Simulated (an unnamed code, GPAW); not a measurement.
# Accuracy in the optics of HfS2 (model structure)

How far do the settings move the optical read-outs of HfS2 (model structure)? The cell was made here by substitution or stacking, whether or not such a phase is known. The cell is first relaxed with the unnamed code.

Program: GPAW 26.7.0. Level of theory: DFT, RPBE, plane-wave PAW (GPAW data sets), scalar-relativistic, RPA, optical limit. Results are calculated unless marked as measured.

## (1) The starting structure

The cell holds 3 atoms: 1 Hf and 2 S. Cell: a = 3.549 Å, b = 3.549 Å, c = 29.615 Å, α = 90.0°, β = 90.0°, γ = 60.0°. All Ti replaced by Hf in a single layer of TiS2. Vacuum lies along c. The height across the vacuum is the one that the program set for its solve, not the one typed.

As a file:

```cif
data_structure
_symmetry_space_group_name_H-M 'P 1'
_symmetry_Int_Tables_number 1
_cell_length_a 3.5495
_cell_length_b 3.5495
_cell_length_c 29.6148
_cell_angle_alpha 90.000
_cell_angle_beta 90.000
_cell_angle_gamma 59.997
_cell_volume 323.11
loop_
_atom_site_label
_atom_site_type_symbol
_atom_site_fract_x
_atom_site_fract_y
_atom_site_fract_z
_atom_site_occupancy
Hf1 Hf 0.00000 0.00000 0.31755 1
S2 S 0.33278 0.33279 0.36658 1
S3 S 0.66604 0.66604 0.26841 1
```

## (2) Relaxation

The structure was built or cut out here, so it is relaxed before any spectrum is computed.

This step: DFT, RPBE, plane-wave PAW, default files, scalar-relativistic, relaxation (unnamed code).

input.yaml

```yaml
crystal:
  lattice:
    - [3.5494547569, 1.8e-09, 0.0]
    - [1.77486281, 3.0738397936, 0.0]
    - [0.0, 0.0, 18.80506101]
  atoms:
    - { symbol: Hf, position: [0.0, 0.0, 0.50008804] }
    - { symbol: S, position: [0.33278501, 0.33278501, 0.57730387] }
    - { symbol: S, position: [0.66604039, 0.66604039, 0.42269613] }
  periodic: [true, true, false]
kpoints:
  mp_grid: { grid: [7, 7, 1] }
scf:
  occupations: { method: fermi_dirac, width: 0.05 }
hamiltonian:
  xc: rpbe
output:
  forces: true
  stress: true
relax:
  f_tol: 0.02
  max_steps: 50
  cell: {}
```

Started as:

```
$ dft run input.yaml --threads 1 --pin off --max-ram 4096MiB --backend cpu --events-out ev --progress --plain --runs-dir out
```

Numbers of over 12 decimals in the logs are rounded to 6 here.

What it wrote:

```text
[...]
F+E_penalty+E_count = -17549.65404850 eV   max|allowed force component| = 1.132e-2 eV/Å   (the final SCF, on the basis selected at the relaxed cell)
  cell:  # Å, volume = 349.1957 Å³
    - [3.689901, -8.028038108836036e-5, 0]
    - [1.845022, 3.195507, 0]
    - [0, 0, 29.614816]
  atoms:
    - { symbol: Hf, position: [-0.000299733, -0.000299733, 0.317513] }
    - { symbol: S, position: [0.332895, 0.332895, 0.366322] }
    - { symbol: S, position: [0.666230, 0.666230, 0.268703] }
[key lines of the parts left out:]
SCF converged after 9 iterations
Free energy (F): -17549.654048 eV
Fermi energy:    -5.702646 eV
P = ½ c Tr σ = 0.0148 N/m
```

Run time: 57 s. Hardware: 1 thread of Arm Neoverse V1, shared host; peak memory 0.48 GiB.

With the open boundary the program solves in a cell lengthened to 29.6 Å along the normal; volumes below are of that cell.

Relaxation path:

```csv
step,energy less that of the first step (eV),largest force component (eV/Å),volume (Å³)
1,0.0000,0.7200,323.11
2,-0.1329,0.3089,347.28
3,-0.1366,0.1599,353.45
4,-0.1416,0.0117,349.20
5*,-0.1426,0.0113,349.20
```

Relaxation steps marked * repeat the geometry before them on a plane-wave basis chosen anew for their cell, so energy and pressure can jump there.

The run keeps the 2 symmetry operations that it works with, so distortions that break them were not tested.

```csv
cell as run,before,after,change
a (Å),3.549,3.690,+4.0 %
b (Å),3.549,3.690,+4.0 %
```

Final coordinates:

```xyz
3
Lattice="3.6899 -0.0001 0.0000 1.8450 3.1955 0.0000 0.0000 0.0000 29.6148" Properties=species:S:1:pos:R:3
Hf   -0.0017   -0.0010    9.4031
S     1.8425    1.0637   10.8486
S     3.6875    2.1289    7.9576
```

The relaxation ends with a largest force component of 0.011 eV/Å.

## (3) Ground state

The self-consistent density comes first; it also tells whether there is a gap, which decides the occupations and the need for a Drude term.

This step: DFT, RPBE, plane-wave PAW (GPAW data sets), scalar-relativistic, ground state (GPAW 26.7.0).

The cell differs from the one that the last finished run ended in (c 29.615 → 18.805 Å).

gs.py

```python
from ase import Atoms
from ase.dft.bandgap import bandgap
from gpaw import GPAW, PW, FermiDirac

atoms = Atoms(['Hf', 'S', 'S'],
              cell=[[3.689900151085, -0.000081285413, 0.000000000000],
                    [1.845020470776, 3.195506625561, 0.000000000000],
                    [0.000000000000, 0.000000000000, 18.805061010000]],
              scaled_positions=[[0.999700267300, 0.999700267300, 0.500000000000],
                                [0.333033600633, 0.333033600633, 0.576866898300],
                                [0.666366933967, 0.666366933967, 0.423133101700]],
              pbc=[True, True, False])
atoms.calc = GPAW(mode=PW(400), xc='RPBE', kpts={'size': (7, 7, 1), 'gamma': True},
                  occupations=FermiDirac(0.05), maxiter=150, txt='gs.txt')
print('energy (eV)', atoms.get_potential_energy())
print('Fermi level (eV)', atoms.calc.get_fermi_level())
print('valence electrons', atoms.calc.get_number_of_electrons())
print('gap (eV)', bandgap(atoms.calc, output=None)[0])
print('direct gap (eV)', bandgap(atoms.calc, direct=True, output=None)[0])
atoms.calc.write('gs.gpw')
```

Started as:

```
$ OMP_NUM_THREADS=1 python gs.py
```

What it wrote:

```text
__  _  _
 | _ |_)|_||  |
 |__||  | ||/\| - 26.7.0

Versions:
  Python: 3.12.14
  ASE:    3.29.0
  Numpy:  2.5.5
  Scipy:  1.18.1
  Libxc:  7.0.0

Input parameters:
  mode=PW(ecut=400.0),
  kpts=MonkhorstPack(size=(7, 7, 1), gamma=True),
  maxiter=150,
  occupations=Occupations(name='fermi-dirac', width=0.05, fixmagmom=False),
  xc=XC(name='RPBE')

Diagonalizing LCAO Hamiltonian
Converting LCAO to pw mode

[...]
|         17 |         2.780 |     0.000 |
|         18 |         3.158 |     0.000 |

Gap: 1.491 eV
Transition (v -> c):
  (s=0, k=0, n=11, [0.00, 0.00, 0.00]) -> (s=0, k=15, n=12, [0.43, 0.43, 0.00])
Direct/indirect transitions are different
Direct gap: 2.151 eV
Transition at: (s=0, k=0, n=11, [0.00, 0.00, 0.00])
vacuum-level: 3.529  # V

--- standard output ---
energy (eV) -19.492836
Fermi level (eV) -2.185885
valence electrons 24.0
gap (eV) 1.490603
direct gap (eV) 2.151023
[key lines of the parts left out:]
Converged in 14 steps
Free energy:     -19.492836
dipole moment: (20.062989, 11.582783, -0.000075)  # |e|*Ang
```

Numbers from this step:

- energy: -19.49 eV
- Fermi energy: -2.186 eV
- gap on the k-mesh: 1.491 eV
- direct gap on the mesh: 2.151 eV
- electrons: 24

There is a gap, 1.49 eV on this mesh (points off the mesh can give less), so no carriers' term is needed.

## (4) Bands for the response

The response needs many more empty bands than the density does.

This step: DFT, RPBE, plane-wave PAW (GPAW data sets), scalar-relativistic, bands at fixed density (GPAW 26.7.0).

nscf.py

```python
from ase.dft.bandgap import bandgap
from gpaw import GPAW, FermiDirac

calc = GPAW('gs.gpw').fixed_density(kpts={'size': (20, 20, 1), 'gamma': True}, nbands=55, convergence={'bands': 49},
                                    occupations=FermiDirac(0.001), txt='nscf.txt')
print('gap (eV)', bandgap(calc, output=None)[0])
print('direct gap (eV)', bandgap(calc, direct=True, output=None)[0])
print('top band over the Fermi level (eV)', min(calc.get_eigenvalues(kpt=k)[48] for k in range(len(calc.get_ibz_k_points()))) - calc.get_fermi_level())
calc.write('full.gpw', mode='all')
```

Started as:

```
$ OMP_NUM_THREADS=1 python nscf.py
```

What it wrote:

```text
Diagonalizing LCAO Hamiltonian
Converting LCAO to pw mode
convergence criteria:
- Maximum integral of absolute [eigenst]ate change: 4e-08 eV^2 / valence electron
maximum number of iterations: 150

SCF iterations
|iter     |      energy | eigst |  dens |
|iter:   1||             | +3.41 |       |
|iter:   2||             | +2.09 |       |
|iter:   3||             | +1.18 |       |
[...]
|iter:  14||             | -6.88 |       |
|iter:  15||             | -7.33 |       |
|iter:  16||             | -7.75c|       |
SCF steps: 16
  __  _  _
 | _ |_)|_||  |
 |__||  | ||/\| - 26.7.0

Versions:
  Python: 3.12.14
  ASE:    3.29.0
  Numpy:  2.5.5
  Scipy:  1.18.1
  Libxc:  7.0.0

Input parameters:
  mode=PW(ecut=400.0),
  convergence={'bands': 49},
  gpts=array([18, 18, 90]),
  kpts=MonkhorstPack(size=(20, 20, 1), gamma=True),
  maxiter=150,
  nbands=55,
  occupations=Occupations(name='fermi-dirac', width=0.001, fixmagmom=False),
  parallel={},
  xc=XC(name='RPBE')

--- standard output ---
gap (eV) 1.460431
direct gap (eV) 2.151023
top band over the Fermi level (eV) 17.490003
```

Read-outs, printed or worked out from the files:

```
gap on the k-mesh : 1.460 eV
```

## (5) Dielectric function, RPA

Local fields let the induced charge screen the field inside the cell, which as a rule lowers ε, most along directions where the density is uneven.

This step: DFT, RPBE, plane-wave PAW (GPAW data sets), scalar-relativistic, RPA, optical limit (GPAW 26.7.0).

df.py

```python
from gpaw.response.df import DielectricFunction

df = DielectricFunction('full.gpw', frequencies={'type': 'nonlinear', 'domega0': 0.03, 'omega2': 8},
                        ecut=30,
                        eta=0.2,
                        nbands=49,
                        truncation='2D',
                        txt='df.txt')
for direction in ['x', 'y', 'z']:
    df.get_polarizability(xc='RPA', direction=direction, filename=f'df_{direction}.csv')
```

Started as:

```
$ OMP_NUM_THREADS=1 python df.py
```

What it wrote:

```text
Using integrator: PointIntegrator
NonLinearFrequencyDescriptor(from 0.000 to 83.625 eV, 524 points)
Nonperiodic BCs:  [False False  True]
Using integrator: PointIntegrator
NonLinearFrequencyDescriptor(from 0.000 to 83.625 eV, 524 points)
Nonperiodic BCs:  [False False  True]

Calculating chi0 body with:
    Ground state adapter containing:
    Number of spins: 1
    Number of kpoints: 400
    Number of irreducible kpoints: 111
    Number of completely occupied states: 12
    Number of partially occupied states: 12

    Linear response parametrization:
    q_c: [0.0, 0.0, 0.0]
[...]
Calculating chi0 optical extensions with:
    Ground state adapter containing:
    Number of spins: 1
    Number of kpoints: 400
    Number of irreducible kpoints: 111
    Number of completely occupied states: 12
    Number of partially occupied states: 12

    Linear response parametrization:
    Number of frequency points: 524
    Planewave cutoff: 30.0
    Number of bands: 49
    Number of planewaves: 83
    Broadening (eta): 0.2
Integrating chi0 head and wings.

Symmetries of q_c:
    Direct symmetries (Uq -> q): 2
    Indirect symmetries (TUq -> q): 2
In total 4 allowed symmetries.

111 groups of equivalent kpoints. 72.250000% reduction.

Integral kind: spectral function wings
```

Read-outs, printed or worked out from the files:

```
static polarisability along x : 3.362 Å
strongest absorbance peak     : 6.219 eV
peak absorbance               : 13.12 %
```

Values under the direct gap are tails of Lorentzian lines. Table of absorbance of the free sheet, E ∥ x or y by photon energy; read off at these points:

```csv
photon energy (eV),"absorbance of the free sheet, E ∥ x or y (%)"
0.00,0
0.50,0.0175
1.00,0.0856
1.50,0.294
2.00,1.32
2.50,7.09
2.78,9.86
3.00,7.31
3.50,4.38
4.00,3.54
4.50,4.73
5.00,6.76
5.50,10.6
6.00,12.0
6.23,13.1
6.50,11.7
7.00,12.0
7.50,9.27
8.00,8.84
8.50,8.40
9.00,8.59
9.50,8.43
10.00,7.68
10.50,5.76
11.00,4.76
11.50,4.02
12.00,4.38
12.50,4.88
13.00,5.13
13.50,5.65
14.00,5.70
14.50,5.24
15.00,5.30
15.50,5.28
16.00,4.80
16.50,3.91
17.00,3.57
```

The most distinct maxima of the absorbance of the free sheet, E ∥ x or y lie at 2.78, 6.23 and 13.95 eV, the highest at 6.23 eV. 

## (6) Broadening, 0.02 eV

The broadening is typed; it stands in for lifetimes and for the finite mesh, and it sets peak heights.

df.py

```python
from gpaw.response.df import DielectricFunction

df = DielectricFunction('full.gpw', frequencies={'type': 'nonlinear', 'domega0': 0.03, 'omega2': 8},
                        ecut=30,
                        eta=0.02,
                        nbands=49,
                        truncation='2D',
                        txt='df.txt')
for direction in ['x']:
    df.get_polarizability(xc='RPA', direction=direction, filename=f'df_{direction}.csv')
```

Started as:

```
$ OMP_NUM_THREADS=1 python df.py
```

What it wrote:

```text
Using integrator: PointIntegrator
NonLinearFrequencyDescriptor(from 0.000 to 83.625 eV, 524 points)
Nonperiodic BCs:  [False False  True]
Using integrator: PointIntegrator
NonLinearFrequencyDescriptor(from 0.000 to 83.625 eV, 524 points)
Nonperiodic BCs:  [False False  True]

Calculating chi0 body with:
    Ground state adapter containing:
    Number of spins: 1
    Number of kpoints: 400
    Number of irreducible kpoints: 111
    Number of completely occupied states: 12
    Number of partially occupied states: 12

    Linear response parametrization:
    q_c: [0.0, 0.0, 0.0]
[...]
Calculating chi0 optical extensions with:
    Ground state adapter containing:
    Number of spins: 1
    Number of kpoints: 400
    Number of irreducible kpoints: 111
    Number of completely occupied states: 12
    Number of partially occupied states: 12

    Linear response parametrization:
    Number of frequency points: 524
    Planewave cutoff: 30.0
    Number of bands: 49
    Number of planewaves: 83
    Broadening (eta): 0.02
Integrating chi0 head and wings.

Symmetries of q_c:
    Direct symmetries (Uq -> q): 2
    Indirect symmetries (TUq -> q): 2
In total 4 allowed symmetries.

111 groups of equivalent kpoints. 72.250000% reduction.

Integral kind: spectral function wings
```

Read-outs, printed or worked out from the files:

| Quantity | Value |
| --- | --- |
| static polarisability along x | 3.372 Å |

The sum runs over mesh points 0.10 Å⁻¹ apart with no interpolation, so peaks are partly noise of the mesh and static values carry its error.

The absorbance of the free sheet has structure finer than the step of the table below, so its rows give means over 0.5 eV, whole bins alone (the curve runs from 0 to 17.4 eV). Peaks (eV: height): base run 2.78: 9.86, 6.23: 13.1, 13.95: 5.72; broadening, 0.02 eV 2.66: 15.8, 2.86: 19.5, 5.37: 13.3, 5.87: 13.7, 6.18: 19.3, 6.76: 14.3, 7.27: 12.1.

The runs together. The absorbance of the free sheet by photon energy; means over each step:

```csv
photon energy (eV),base run (%),"broadening, 0.02 eV (%)"
0.5,0.0194,0.00197
1.0,0.0907,0.00923
1.5,0.318,0.0333
2.0,1.54,0.652
2.5,6.93,8.80
3.0,7.63,8.14
3.5,4.54,4.13
4.0,3.58,2.87
4.5,4.56,4.30
5.0,6.95,6.49
5.5,10.5,11.5
6.0,12.1,13.5
6.5,12.1,12.1
7.0,11.8,12.9
7.5,9.52,8.89
8.0,8.90,9.12
8.5,8.54,8.21
9.0,8.64,9.12
9.5,8.36,8.72
10.0,7.66,7.93
10.5,5.91,5.27
11.0,4.79,4.40
11.5,4.11,3.50
12.0,4.44,4.08
12.5,4.89,4.97
13.0,5.17,5.07
13.5,5.64,5.76
14.0,5.64,5.79
14.5,5.28,5.16
15.0,5.31,5.37
15.5,5.25,5.38
16.0,4.72,4.85
16.5,3.93,3.65
17.0,3.63,3.29
```

The static polarisability goes from 3.36 to 3.37 Å.

## (7) Fewer bands

The geometry of step 5 again, with the band count changed.

How many empty bands does the window need?

Changes to df.py since step 6:

```diff
@@ -4,4 +4,4 @@
                         ecut=30,
-                        eta=0.02,
-                        nbands=49,
+                        eta=0.2,
+                        nbands=24,
                         truncation='2D',
```

Started as:

```
$ OMP_NUM_THREADS=1 python df.py
```

What it wrote:

```text
Using integrator: PointIntegrator
NonLinearFrequencyDescriptor(from 0.000 to 72.933 eV, 510 points)
Nonperiodic BCs:  [False False  True]
Using integrator: PointIntegrator
NonLinearFrequencyDescriptor(from 0.000 to 72.933 eV, 510 points)
Nonperiodic BCs:  [False False  True]

Calculating chi0 body with:
    Ground state adapter containing:
    Number of spins: 1
    Number of kpoints: 400
    Number of irreducible kpoints: 111
    Number of completely occupied states: 12
    Number of partially occupied states: 12

    Linear response parametrization:
    q_c: [0.0, 0.0, 0.0]
[...]
Calculating chi0 optical extensions with:
    Ground state adapter containing:
    Number of spins: 1
    Number of kpoints: 400
    Number of irreducible kpoints: 111
    Number of completely occupied states: 12
    Number of partially occupied states: 12

    Linear response parametrization:
    Number of frequency points: 510
    Planewave cutoff: 30.0
    Number of bands: 24
    Number of planewaves: 83
    Broadening (eta): 0.2
Integrating chi0 head and wings.

Symmetries of q_c:
    Direct symmetries (Uq -> q): 2
    Indirect symmetries (TUq -> q): 2
In total 4 allowed symmetries.

111 groups of equivalent kpoints. 72.250000% reduction.

Integral kind: spectral function wings
```

Read-outs, printed or worked out from the files:

- static polarisability along x: 3.302 Å

The runs together. Absorbance of the free sheet against photon energy; read off at these points:

```csv
photon energy (eV),base run (%),fewer bands (%)
0.00,0,0
0.50,0.0175,0.0174
1.00,0.0856,0.0850
1.50,0.294,0.291
2.00,1.32,1.29
2.50,7.09,6.95
2.78,9.86,9.87
3.00,7.31,7.44
3.50,4.38,4.52
4.00,3.54,3.62
4.50,4.73,4.78
5.00,6.76,6.74
5.50,10.6,10.7
6.00,12.0,-
6.23,13.1,-
6.50,11.7,-
7.00,12.0,-
7.50,9.27,-
8.00,8.84,-
8.50,8.40,-
9.00,8.59,-
9.50,8.43,-
10.00,7.68,-
10.50,5.76,-
11.00,4.76,-
11.50,4.02,-
12.00,4.38,-
12.50,4.88,-
13.00,5.13,-
13.50,5.65,-
14.00,5.70,-
14.50,5.24,-
15.00,5.30,-
15.50,5.28,-
16.00,4.80,-
16.50,3.91,-
17.00,3.57,-
```

The static polarisability goes from 3.36 to 3.30 Å.

## (8) Scissors of 2 eV

A scissors shift moves all empty bands up rigidly, as a cheap stand-in for the quasiparticle correction.

Changes to df.py since step 7:

```diff
@@ -5,4 +5,5 @@
                         eta=0.2,
-                        nbands=24,
+                        nbands=49,
                         truncation='2D',
+                        eshift=2,
                         txt='df.txt')
```

Started as:

```
$ OMP_NUM_THREADS=1 python df.py
```

What it wrote:

```text
Using integrator: PointIntegrator
NonLinearFrequencyDescriptor(from 0.000 to 83.625 eV, 524 points)
Nonperiodic BCs:  [False False  True]
Using integrator: PointIntegrator
NonLinearFrequencyDescriptor(from 0.000 to 83.625 eV, 524 points)
Nonperiodic BCs:  [False False  True]

Calculating chi0 body with:
    Ground state adapter containing:
    Number of spins: 1
    Number of kpoints: 400
    Number of irreducible kpoints: 111
    Number of completely occupied states: 12
    Number of partially occupied states: 12

    Linear response parametrization:
    q_c: [0.0, 0.0, 0.0]
[...]
Calculating chi0 optical extensions with:
    Ground state adapter containing:
    Number of spins: 1
    Number of kpoints: 400
    Number of irreducible kpoints: 111
    Number of completely occupied states: 12
    Number of partially occupied states: 12

    Linear response parametrization:
    Number of frequency points: 524
    Planewave cutoff: 30.0
    Number of bands: 49
    Number of planewaves: 83
    Broadening (eta): 0.2
Integrating chi0 head and wings.

Symmetries of q_c:
    Direct symmetries (Uq -> q): 2
    Indirect symmetries (TUq -> q): 2
In total 4 allowed symmetries.

111 groups of equivalent kpoints. 72.250000% reduction.

Integral kind: spectral function wings
```

This step gave:

| Quantity | Value |
| --- | --- |
| static polarisability along x | 2.325 Å |
| strongest absorbance peak | 8.214 eV |
| peak absorbance | 16.68 % |

The runs together. The absorbance of the free sheet by photon energy; read off at these points:

```csv
photon energy (eV),base run (%),scissors of 2 eV (%)
0.00,0,0
0.50,0.0175,0.00385
1.00,0.0856,0.0163
1.50,0.294,0.0404
2.00,1.32,0.0835
2.50,7.09,0.163
2.78,9.86,0.238
3.00,7.31,0.326
3.50,4.38,0.749
4.00,3.54,2.67
4.50,4.73,12.1
4.75,4.92,15.9
5.00,6.76,11.8
5.50,10.6,6.86
6.00,12.0,5.32
6.23,13.1,5.57
6.50,11.7,6.76
7.00,12.0,9.28
7.50,9.27,14.0
8.00,8.84,15.5
8.21,8.57,16.7
8.50,8.40,14.9
9.00,8.59,15.0
9.50,8.43,11.6
10.00,7.68,10.9
10.50,5.76,10.2
11.00,4.76,10.4
11.50,4.02,10.1
12.00,4.38,9.15
12.50,4.88,6.87
13.00,5.13,5.67
13.50,5.65,4.77
14.00,5.70,5.18
14.50,5.24,5.74
15.00,5.30,5.99
15.50,5.28,6.56
16.00,4.80,6.60
16.50,3.91,6.07
17.00,3.57,6.11
```

The static polarisability goes from 3.36 to 2.33 Å and the strongest peak goes from 6.22 to 8.21 eV.

(Part 1 of 2 ends here.)

[Machine, clock and banner lines and Python warnings are left out of the logs.]

[Logs are printed without paths, hosts, clocks, repeated set-up lines and the standing remarks that a program may print on its own settings, such as how far it seeks lower states.]

[Hosts, paths, dates, database ids (printed as entryN), source tags and the programs' standing remarks are cut or masked in the printed files.]
